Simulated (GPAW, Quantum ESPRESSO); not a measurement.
The Ti L₃ edge of atom 1 in TiS2 (P-3m1), with 6 S at 2.43 Å (octahedral, site symmetry -3m), was computed in 2 ways: excited-electron core hole (neutral cell) and no core hole. Program and functional: Quantum ESPRESSO XSpectra, PBE, Lorentzian half width 0.3 eV up to 4 eV, rising linearly to 2.5 eV at 25 eV; cells of 3 and 9 atoms (the run without a hole in the smaller).

Each run is counted from its own lowest empty level or Fermi level and scaled to a mean of 1 over its first 20 eV.

| E (eV) | run 1 | run 2 |
| --- | --- | --- |
| -2.00 | 0.20 | 0.11 |
| -1.25 | 0.41 | 0.19 |
| -0.50 | 1.39 | 0.41 |
| 0.25 | 6.60 | 1.76 |
| 1.00 | 4.10 | 3.40 |
| 1.75 | 2.77 | 5.41 |
| 2.50 | 4.98 | 2.01 |
| 3.25 | 1.26 | 3.94 |
| 4.00 | 0.58 | 2.07 |
| 4.75 | 0.27 | 0.56 |
| 5.50 | 0.22 | 0.33 |
| 6.25 | 0.24 | 0.30 |
| 7.00 | 0.33 | 0.37 |
| 7.75 | 0.44 | 0.47 |
| 8.50 | 0.53 | 0.56 |
| 9.25 | 0.59 | 0.62 |
| 10.00 | 0.55 | 0.60 |
| 10.75 | 0.51 | 0.55 |
| 11.50 | 0.49 | 0.51 |
| 12.25 | 0.45 | 0.47 |
| 13.00 | 0.40 | 0.41 |
| 13.75 | 0.36 | 0.36 |
| 14.50 | 0.34 | 0.32 |
| 15.25 | 0.33 | 0.30 |
| 16.00 | 0.33 | 0.29 |
| 16.75 | 0.32 | 0.28 |
| 17.50 | 0.33 | 0.27 |
| 18.25 | 0.33 | 0.27 |
| 19.00 | 0.34 | 0.26 |
| 19.75 | 0.36 | 0.26 |
| 20.50 | 0.37 | 0.27 |
| 21.25 | 0.39 | 0.27 |
| 22.00 | 0.40 | 0.27 |
| 22.75 | 0.40 | 0.26 |
| 23.50 | 0.40 | 0.26 |
| 24.25 | 0.40 | 0.25 |
| 25.00 | 0.41 | 0.24 |
| 25.75 | 0.41 | 0.24 |
| 26.50 | 0.42 | 0.23 |
| 27.25 | 0.43 | 0.23 |
| 28.00 | 0.43 | 0.22 |
| 28.75 | 0.43 | 0.21 |
| 29.50 | 0.43 | 0.21 |
| 30.25 | 0.43 | 0.20 |
| 31.00 | 0.44 | 0.19 |
| 31.75 | 0.45 | 0.19 |

The database entry behind the starting cell is an old determination (1949), so it need not match the best structure at ambient conditions.

**Question.** Which run is which?

Run 1: excited-electron core hole (neutral cell) (area from −2 to 6 eV 16.4, main maxima 0.3 eV (6.65), 1.1 eV (4.15), 2.4 eV (5.38) and 9.4 eV (0.59)). Run 2: no core hole (area from −2 to 6 eV 15.1, main maxima 1.6 eV (5.79), 3.2 eV (3.96) and 9.5 eV (0.63)). With each curve scaled to its own mean, the area from −2 to 6 eV with the hole is 16.4 against 15.1, and the centre of weight from −1 to 20 eV moves by -0.6 eV (first and strongest maxima below 20 eV: 1.6 eV (5.79), 3.2 eV (3.96) and 9.5 eV (0.63) without the hole, 0.3 eV (6.65), 1.1 eV (4.15) and 2.4 eV (5.38) with it); the shape changes all the same, by 72 % r.m.s.

Measured cost of this study's runs, whether or not they are used above (PBE, TiS2, cutoff 40 Ry), on shared hosts:

| program | run | atoms | k-mesh | core hole | hardware | wall time |
| --- | --- | --- | --- | --- | --- | --- |
| Quantum ESPRESSO's pw.x | SCF | 3 | 9×9×5 | – | 4 MPI ranks of Intel Xeon Platinum 8375C at 2.90GHz (Ice Lake) | 6.5 s |
| Quantum ESPRESSO's xspectra.x | a stored spectrum broadened anew | 3 | 10×10×5 | – | 1 thread of Intel Xeon Platinum 8375C at 2.90GHz (Ice Lake) | 37 s |
| Quantum ESPRESSO's pw.x | SCF | 9 | 5×5×5 | XCH | 4 MPI ranks of Intel Xeon Platinum 8375C at 2.90GHz (Ice Lake) | 51 s |
| Quantum ESPRESSO's xspectra.x | a stored spectrum broadened anew | 9 | 6×6×6 | XCH | 1 thread of Intel Xeon Platinum 8375C at 2.90GHz (Ice Lake) | 19 s |

Each time is that of one step. Some steps read the files of earlier runs, which need not all be listed here.

[Hosts, paths, dates, database ids (printed as entryN), source tags and the programs' standing remarks are cut or masked in the printed files.]

[Lists of maxima count a maximum above −3 eV only where it reaches 4 % of the highest in the window and stands out from its surroundings by 2 % of it (1.5 % where it reaches 55 %); shoulders and weaker maxima are passed over, and of the rest the first, up to two pre-edge ones and the few strongest are named.]

[This study's Quantum ESPRESSO runs used version 7.5.]
